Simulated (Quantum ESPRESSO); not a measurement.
# C (Diamond) under biaxial strain, [001] free, part 2 of 3

How do the gap, the valleys and the masses of C (Diamond) change in a film strained to its substrate, grown along [001]? The cell was relaxed beforehand at this level; its volume lies 1.1 % under that of the starting entry.

Quantum ESPRESSO 7.5; DFT PBEsol, scalar-relativistic, plane waves, GBRV ultrasoft pseudopotentials.

So far, gap (eV): step 4 (band edges, strain +0 %) 4.03; step 6 (strain -0.005) 3.97; step 8 (strain 0.005) 3.85.

**9. Cell, strain -1 %**

scf.in reads:

```
 &control
    calculation='scf',
    prefix='x',
    outdir='./tmp',
    pseudo_dir='./pseudo',
    tprnfor=.true.,
    tstress=.true.,
 /
 &system
    ibrav=0,
    nat=2,
    ntyp=1,
    ecutwfc=45.0,
    ecutrho=270.0,
    occupations='smearing',
    smearing='gaussian',
    degauss=0.001,
 /
 &electrons
    conv_thr=1.0d-10,
    mixing_beta=0.7,
    electron_maxstep=100,
 /
ATOMIC_SPECIES
 C      12.0110  C.upf
CELL_PARAMETERS angstrom
     0.000000000    1.759278861    1.781777991
     1.759278861    0.000000000    1.781777991
     1.759278861    1.759278861    0.000000000
ATOMIC_POSITIONS crystal
 C      0.500000000   0.500000000   0.500000000
 C      0.750000000   0.750000000   0.750000000
K_POINTS automatic
 8 8 8 0 0 0
```

The run is started by

```sh
$ OMP_NUM_THREADS=1 mpirun -n 3 pw.x -nk 3 -in scf.in > scf.out
```

What it wrote:

```text
[banner, memory and clock lines left out]
Program PWSCF v.7.5

     Message from routine setup:
     using ibrav=0 with symmetry is DISCOURAGED, use correct ibrav instead

     G-vector sticks info

     bravais-lattice index     =            0
     lattice parameter (alat)  =       4.7318  a.u.
     unit-cell volume          =      74.4303 (a.u.)^3
     number of atoms/cell      =            2
     number of atomic types    =            1
[...]
Total force =     0.000000     Total SCF correction =     0.000000

     Computing stress (Cartesian axis) and pressure

          total   stress  (Ry/bohr**3)                   (kbar)     P=       81.26
   0.00082873  -0.00000000  -0.00000000          121.91       -0.00       -0.00
  -0.00000000   0.00082873   0.00000000           -0.00      121.91        0.00
  -0.00000000   0.00000000  -0.00000024           -0.00        0.00       -0.04

     XML data file, charge density, pseudopotentials, collected wavefunctions
[key lines of the parts left out:]
!    total energy              =     -22.94688204 Ry
the Fermi energy is    16.4291 ev
convergence has been achieved in   7 iterations
```

Elapsed: 4.1 s, on 3 MPI ranks of Intel Xeon at 2.80GHz (Skylake/Cascade Lake), shared host; peak memory 0.22 GiB.

With a free strain of +0.27 %, built into this cell, the stress on the free axis is gone.

**10. Band edges, strain -1 %**

bands.in reads:

```
 &control
  verbosity = 'high'
    calculation='bands',
    prefix='x',
    outdir='./tmp',
    pseudo_dir='./pseudo',
 /
 &system
  nbnd = 12
    ibrav=0,
    nat=2,
    ntyp=1,
    ecutwfc=45.0,
    ecutrho=270.0,
    occupations='smearing',
    smearing='gaussian',
    degauss=0.001,
 /
 &electrons
  diago_full_acc = .true.
  diago_thr_init = 1.0d-9
    conv_thr=1.0d-10,
    mixing_beta=0.7,
    electron_maxstep=100,
 /
ATOMIC_SPECIES
 C      12.0110  C.upf
CELL_PARAMETERS angstrom
     0.000000000    1.759278861    1.781777991
     1.759278861    0.000000000    1.781777991
     1.759278861    1.759278861    0.000000000
ATOMIC_POSITIONS crystal
 C      0.500000000   0.500000000   0.500000000
 C      0.750000000   0.750000000   0.750000000
K_POINTS crystal
 265
   0.000000000  0.368781234  0.368781234 1
   0.000000000  0.379981151  0.379981151 1
   0.011199917  0.368781234  0.379981151 1
   0.011343151  0.380124385  0.368781234 1
   0.007919537  0.376700772  0.384620309 1
  -0.007919537  0.376700772  0.368781234 1
   0.008020819  0.384721591  0.376700772 1
  -0.008020819  0.368679953  0.376700772 1
      [... 257 more points cut here ...]
```

The run is started by

```sh
$ OMP_NUM_THREADS=1 mpirun -n 3 pw.x -nk 3 -in bands.in > bands.out
```

What it wrote:

```text
[banner, memory and clock lines left out]
Program PWSCF v.7.5

     Atomic positions and unit cell read from directory:
     ./tmp/x.save/

     Message from routine setup:
     using ibrav=0 with symmetry is DISCOURAGED, use correct ibrav instead

     G-vector sticks info

     bravais-lattice index     =            0
     lattice parameter (alat)  =       4.7318  a.u.
     unit-cell volume          =      74.4303 (a.u.)^3
     number of atoms/cell      =            2
     number of atomic types    =            1
     number of electrons       =         8.00
[...]
36.3473  37.6316  47.4210  48.0184

          k = 0.5249 0.0159 0.0000 (   381 PWs)   bands (ev):

    -2.9983   5.4600   7.8786   7.9199  17.8371  20.5680  28.9694  29.3126
    36.2083  37.5593  46.9073  48.3611

          k = 0.5249 0.0000 0.0159 (   379 PWs)   bands (ev):

    -2.9983   5.4603   7.8892   7.9096  17.8370  20.5678  28.9469  29.3331
    36.2102  37.5574  46.9047  48.2383

     [... levels at further points cut ...]
          k = 0.0147-0.0184-0.0184 (   356 PWs)   bands (ev):

    -8.0309  13.6392  13.8269  13.8741  19.4506  19.4739  19.6179  27.8802
    33.2072  39.7115  40.4295  41.3009

     XML data file, pseudopotentials, collected wavefunctions
```

Wall time 11 s (3 MPI ranks); peak memory 0.22 GiB; 26 s of CPU time.

Principal masses from central differences at 0.008 and 0.03 1/Å; none where several bands meet, where no mass tensor could be fitted or where the gap at the point is too small for a parabola; 0.04 and 0.08 1/Å away from Γ, extrapolated to zero step, since the plane-wave count jumps with k; further search points (duplicates, points on the flank of a listed extremum, points without a mass tensor) are left out. Band extrema:

```
      band          point      k1      k2      k3  valleys in the zone  degeneracy  E - E_VBM (eV)  direct gap there (eV)  m1 (m_e)  m2 (m_e)  m3 (m_e)  DOS mass of one valley (m_e)  conductivity mass (m_e)  non-parabolicity (1/eV)
conduction  (0,0.37,0.37)       0  0.3688  0.3688                    4           1           3.907                  9.893     0.285     0.287      1.61                         0.509                    0.394                        -
conduction  (0.37,0.37,0)  0.3655  0.3655       0                    2           1           4.213                     10     0.286     0.286      1.68                         0.516                    0.395                        -
   valence              Γ       0       0       0                    1           2               0                  5.499         -         -         -                             -                        -                        -
```

The gap is 3.907 eV, -128 meV against the first member of the series.

**11. Cell, strain +1 %**

Edit scf.in of step 9 so:

```diff
@@ -26,5 +26,5 @@
 CELL_PARAMETERS angstrom
-     0.000000000    1.759278861    1.781777991
-     1.759278861    0.000000000    1.781777991
-     1.759278861    1.759278861    0.000000000
+     0.000000000    1.794819849    1.772492024
+     1.794819849    0.000000000    1.772492024
+     1.794819849    1.794819849    0.000000000
 ATOMIC_POSITIONS crystal
```

The run is started by

```sh
$ OMP_NUM_THREADS=1 mpirun -n 3 pw.x -nk 3 -in scf.in > scf.out
```

What it wrote:

```text
[banner, memory and clock lines left out]
Program PWSCF v.7.5

     Message from routine setup:
     using ibrav=0 with symmetry is DISCOURAGED, use correct ibrav instead

     G-vector sticks info

     bravais-lattice index     =            0
     lattice parameter (alat)  =       4.7669  a.u.
     unit-cell volume          =      77.0642 (a.u.)^3
     number of atoms/cell      =            2
     number of atomic types    =            1
[...]
Total force =     0.000000     Total SCF correction =     0.000000

     Computing stress (Cartesian axis) and pressure

          total   stress  (Ry/bohr**3)                   (kbar)     P=      -75.16
  -0.00076657  -0.00000000   0.00000000         -112.77       -0.00        0.00
  -0.00000000  -0.00076657   0.00000000           -0.00     -112.77        0.00
   0.00000000   0.00000000   0.00000034            0.00        0.00        0.05

     XML data file, charge density, pseudopotentials, collected wavefunctions
[key lines of the parts left out:]
!    total energy              =     -22.94697150 Ry
the Fermi energy is    15.6601 ev
convergence has been achieved in   7 iterations
```

Wall time 4.1 s (3 MPI ranks); peak memory 0.22 GiB.

With a free strain of -0.26 %, built into this cell, the stress on the free axis is gone.

**12. Band edges, strain +1 %**

bands.in reads:

```
 &control
  verbosity = 'high'
    calculation='bands',
    prefix='x',
    outdir='./tmp',
    pseudo_dir='./pseudo',
 /
 &system
  nbnd = 12
    ibrav=0,
    nat=2,
    ntyp=1,
    ecutwfc=45.0,
    ecutrho=270.0,
    occupations='smearing',
    smearing='gaussian',
    degauss=0.001,
 /
 &electrons
  diago_full_acc = .true.
  diago_thr_init = 1.0d-9
    conv_thr=1.0d-10,
    mixing_beta=0.7,
    electron_maxstep=100,
 /
ATOMIC_SPECIES
 C      12.0110  C.upf
CELL_PARAMETERS angstrom
     0.000000000    1.794819849    1.772492024
     1.794819849    0.000000000    1.772492024
     1.794819849    1.794819849    0.000000000
ATOMIC_POSITIONS crystal
 C      0.500000000   0.500000000   0.500000000
 C      0.750000000   0.750000000   0.750000000
K_POINTS crystal
 265
   0.000000000  0.365475060  0.365475060 1
   0.000000000  0.376901239  0.376901239 1
   0.011426178  0.365475060  0.376901239 1
   0.011284035  0.376759095  0.365475060 1
   0.008079528  0.373554588  0.381634116 1
  -0.008079528  0.373554588  0.365475060 1
   0.007979017  0.381533606  0.373554588 1
  -0.007979017  0.365575571  0.373554588 1
      [... 257 more points cut here ...]
```

The run is started by

```sh
$ OMP_NUM_THREADS=1 mpirun -n 3 pw.x -nk 3 -in bands.in > bands.out
```

What it wrote:

```text
[banner, memory and clock lines left out]
Program PWSCF v.7.5

     Atomic positions and unit cell read from directory:
     ./tmp/x.save/

     Message from routine setup:
     using ibrav=0 with symmetry is DISCOURAGED, use correct ibrav instead

     G-vector sticks info

     bravais-lattice index     =            0
     lattice parameter (alat)  =       4.7669  a.u.
     unit-cell volume          =      77.0642 (a.u.)^3
     number of atoms/cell      =            2
     number of atomic types    =            1
     number of electrons       =         8.00
[...]
34.8227  36.2718  46.3497  46.9143

          k = 0.5137 0.0161-0.0000 (   389 PWs)   bands (ev):

    -3.4455   4.9035   7.5977   7.6185  17.3267  20.0520  27.7739  28.1337
    34.6750  36.2003  45.8322  47.1235

          k = 0.5137 0.0000 0.0161 (   389 PWs)   bands (ev):

    -3.4455   4.9033   7.5877   7.6282  17.3269  20.0522  27.7959  28.1136
    34.6733  36.2022  45.8408  47.2487

     [... levels at further points cut ...]
          k = 0.0153-0.0185-0.0181 (   395 PWs)   bands (ev):

    -8.1932  13.0485  13.1141  13.2803  18.6775  18.8231  18.8531  26.4547
    32.1228  38.8080  39.3078  40.3023

     XML data file, pseudopotentials, collected wavefunctions
```

Elapsed: 9.4 s, on 3 MPI ranks; peak memory 0.22 GiB; 24 s of CPU time.

Principal masses from central differences at 0.008 and 0.03 1/Å; none where several bands meet, where no mass tensor could be fitted or where the gap at the point is too small for a parabola; 0.04 and 0.08 1/Å away from Γ, extrapolated to zero step, since the plane-wave count jumps with k; further search points (duplicates, points on the flank of a listed extremum, points without a mass tensor) are left out. Band extrema:

```
      band          point      k1      k2      k3  valleys in the zone  degeneracy  E - E_VBM (eV)  direct gap there (eV)  m1 (m_e)  m2 (m_e)  m3 (m_e)  DOS mass of one valley (m_e)  conductivity mass (m_e)  non-parabolicity (1/eV)
conduction  (0,0.37,0.37)       0  0.3655  0.3655                    4           1           3.972                  9.674     0.286     0.288      1.64                         0.512                    0.395                        -
conduction  (0.37,0.37,0)  0.3685  0.3685       0                    2           1           3.676                  9.592     0.286     0.286      1.59                         0.507                    0.394                        -
   valence              Γ       0       0       0                    1           1               0                  5.297     0.302     0.302     0.567                         0.373                    0.358                        -
```

The gap is 3.676 eV, -358 meV against the first member of the series.

**13. Cell, strain -1.5 %**

Edit scf.in of step 11 so:

```diff
@@ -26,5 +26,5 @@
 CELL_PARAMETERS angstrom
-     0.000000000    1.794819849    1.772492024
-     1.794819849    0.000000000    1.772492024
-     1.794819849    1.794819849    0.000000000
+     0.000000000    1.750393615    1.784141493
+     1.750393615    0.000000000    1.784141493
+     1.750393615    1.750393615    0.000000000
 ATOMIC_POSITIONS crystal
```

The run is started by

```sh
$ OMP_NUM_THREADS=1 mpirun -n 3 pw.x -nk 3 -in scf.in > scf.out
```

What it wrote:

```text
[banner, memory and clock lines left out]
Program PWSCF v.7.5

     Message from routine setup:
     using ibrav=0 with symmetry is DISCOURAGED, use correct ibrav instead

     G-vector sticks info

     bravais-lattice index     =            0
     lattice parameter (alat)  =       4.7232  a.u.
     unit-cell volume          =      73.7781 (a.u.)^3
     number of atoms/cell      =            2
     number of atomic types    =            1
[...]
Total force =     0.000000     Total SCF correction =     0.000000

     Computing stress (Cartesian axis) and pressure

          total   stress  (Ry/bohr**3)                   (kbar)     P=      124.06
   0.00126519   0.00000000  -0.00000000          186.12        0.00       -0.00
   0.00000000   0.00126519  -0.00000000            0.00      186.12       -0.00
  -0.00000000  -0.00000000  -0.00000040           -0.00       -0.00       -0.06

     XML data file, charge density, pseudopotentials, collected wavefunctions
[key lines of the parts left out:]
!    total energy              =     -22.94607903 Ry
the Fermi energy is    16.6317 ev
convergence has been achieved in   6 iterations
```

Wall time 4.3 s (3 MPI ranks); peak memory 0.22 GiB.

With a free strain of +0.40 %, built into this cell, the stress on the free axis is gone.

**14. Band edges, strain -1.5 %**

bands.in reads:

```
 &control
  verbosity = 'high'
    calculation='bands',
    prefix='x',
    outdir='./tmp',
    pseudo_dir='./pseudo',
 /
 &system
  nbnd = 12
    ibrav=0,
    nat=2,
    ntyp=1,
    ecutwfc=45.0,
    ecutrho=270.0,
    occupations='smearing',
    smearing='gaussian',
    degauss=0.001,
 /
 &electrons
  diago_full_acc = .true.
  diago_thr_init = 1.0d-9
    conv_thr=1.0d-10,
    mixing_beta=0.7,
    electron_maxstep=100,
 /
ATOMIC_SPECIES
 C      12.0110  C.upf
CELL_PARAMETERS angstrom
     0.000000000    1.750393615    1.784141493
     1.750393615    0.000000000    1.784141493
     1.750393615    1.750393615    0.000000000
ATOMIC_POSITIONS crystal
 C      0.500000000   0.500000000   0.500000000
 C      0.750000000   0.750000000   0.750000000
K_POINTS crystal
 265
   0.000000000  0.369646198  0.369646198 1
   0.000000000  0.380789550  0.380789550 1
   0.011143352  0.369646198  0.380789550 1
   0.011358198  0.381004396  0.369646198 1
   0.007879540  0.377525738  0.385405278 1
  -0.007879540  0.377525738  0.369646198 1
   0.008031458  0.385557196  0.377525738 1
  -0.008031458  0.369494280  0.377525738 1
      [... 257 more points cut here ...]
```

The run is started by

```sh
$ OMP_NUM_THREADS=1 mpirun -n 3 pw.x -nk 3 -in bands.in > bands.out
```

What it wrote:

```text
[banner, memory and clock lines left out]
Program PWSCF v.7.5

     Atomic positions and unit cell read from directory:
     ./tmp/x.save/

     Message from routine setup:
     using ibrav=0 with symmetry is DISCOURAGED, use correct ibrav instead

     G-vector sticks info

     bravais-lattice index     =            0
     lattice parameter (alat)  =       4.7232  a.u.
     unit-cell volume          =      73.7781 (a.u.)^3
     number of atoms/cell      =            2
     number of atomic types    =            1
     number of electrons       =         8.00
[...]
36.7285  37.9786  47.6874  48.2455

          k = 0.5278 0.0159-0.0000 (   377 PWs)   bands (ev):

    -2.8804   5.6038   7.9466   8.0036  17.9697  20.6996  29.1748  29.7091
    36.5919  37.9068  47.1714  48.5966

          k = 0.5278-0.0000 0.0159 (   375 PWs)   bands (ev):

    -2.8804   5.6042   7.9575   7.9932  17.9695  20.6993  29.1516  29.7293
    36.5947  37.9037  47.1700  48.4755

     [... levels at further points cut ...]
          k = 0.0138-0.0184-0.0193 (   351 PWs)   bands (ev):

    -7.9884  13.7379  14.0203  14.0686  19.6160  19.6398  19.8576  28.2436
    33.4893  39.7319  40.8631  41.4811

     XML data file, pseudopotentials, collected wavefunctions
```

Run time: 9.4 s. Hardware: 3 MPI ranks; peak memory 0.22 GiB.

Principal masses from central differences at 0.008 and 0.03 1/Å; none where several bands meet, where no mass tensor could be fitted or where the gap at the point is too small for a parabola; 0.04 and 0.08 1/Å away from Γ, extrapolated to zero step, since the plane-wave count jumps with k; further search points (duplicates, points on the flank of a listed extremum, points without a mass tensor) are left out. Band extrema:

```
      band          point      k1      k2      k3  valleys in the zone  degeneracy  E - E_VBM (eV)  direct gap there (eV)  m1 (m_e)  m2 (m_e)  m3 (m_e)  DOS mass of one valley (m_e)  conductivity mass (m_e)  non-parabolicity (1/eV)
conduction  (0,0.37,0.37)       0  0.3696  0.3696                    4           1           3.841                  9.942     0.284     0.287      1.61                         0.508                    0.393                        -
conduction  (0.36,0.36,0)  0.3646  0.3646       0                    2           1           4.303                  10.11     0.286     0.286       1.7                         0.519                    0.396                        -
   valence              Γ       0       0       0                    1           2               0                  5.463         -         -         -                             -                        -                        -
```

The gap is 3.841 eV, -193 meV against the first member of the series.

**15. Cell, strain +1.5 %**

Edit scf.in of step 13 so:

```diff
@@ -26,5 +26,5 @@
 CELL_PARAMETERS angstrom
-     0.000000000    1.750393615    1.784141493
-     1.750393615    0.000000000    1.784141493
-     1.750393615    1.750393615    0.000000000
+     0.000000000    1.803705095    1.770201938
+     1.803705095    0.000000000    1.770201938
+     1.803705095    1.803705095    0.000000000
 ATOMIC_POSITIONS crystal
```

The run is started by

```sh
$ OMP_NUM_THREADS=1 mpirun -n 3 pw.x -nk 3 -in scf.in > scf.out
```

What it wrote:

```text
[banner, memory and clock lines left out]
Program PWSCF v.7.5

     Message from routine setup:
     using ibrav=0 with symmetry is DISCOURAGED, use correct ibrav instead

     G-vector sticks info

     bravais-lattice index     =            0
     lattice parameter (alat)  =       4.7758  a.u.
     unit-cell volume          =      77.7285 (a.u.)^3
     number of atoms/cell      =            2
     number of atomic types    =            1
[...]
Total force =     0.000000     Total SCF correction =     0.000000

     Computing stress (Cartesian axis) and pressure

          total   stress  (Ry/bohr**3)                   (kbar)     P=     -110.73
  -0.00112946  -0.00000000   0.00000000         -166.15       -0.00        0.00
  -0.00000000  -0.00112946   0.00000000           -0.00     -166.15        0.00
   0.00000000   0.00000000   0.00000080            0.00        0.00        0.12

     XML data file, charge density, pseudopotentials, collected wavefunctions
[key lines of the parts left out:]
!    total energy              =     -22.94626136 Ry
the Fermi energy is    15.4815 ev
convergence has been achieved in   6 iterations
```

Wall time 4.1 s (3 MPI ranks); peak memory 0.22 GiB; 9.8 s of CPU time.

With a free strain of -0.39 %, built into this cell, the stress on the free axis is gone.

[end of part 2 of 3]

[Launcher and loader lines and one remark on files are left out of these logs.]

[Logs are printed without paths, hosts, clocks, repeated set-up lines and the standing remarks that a program may print on its own settings, such as how far it seeks lower states.]

[Hosts, paths, dates, database ids (printed as entryN), source tags and the programs' standing remarks are cut or masked in the printed files.]
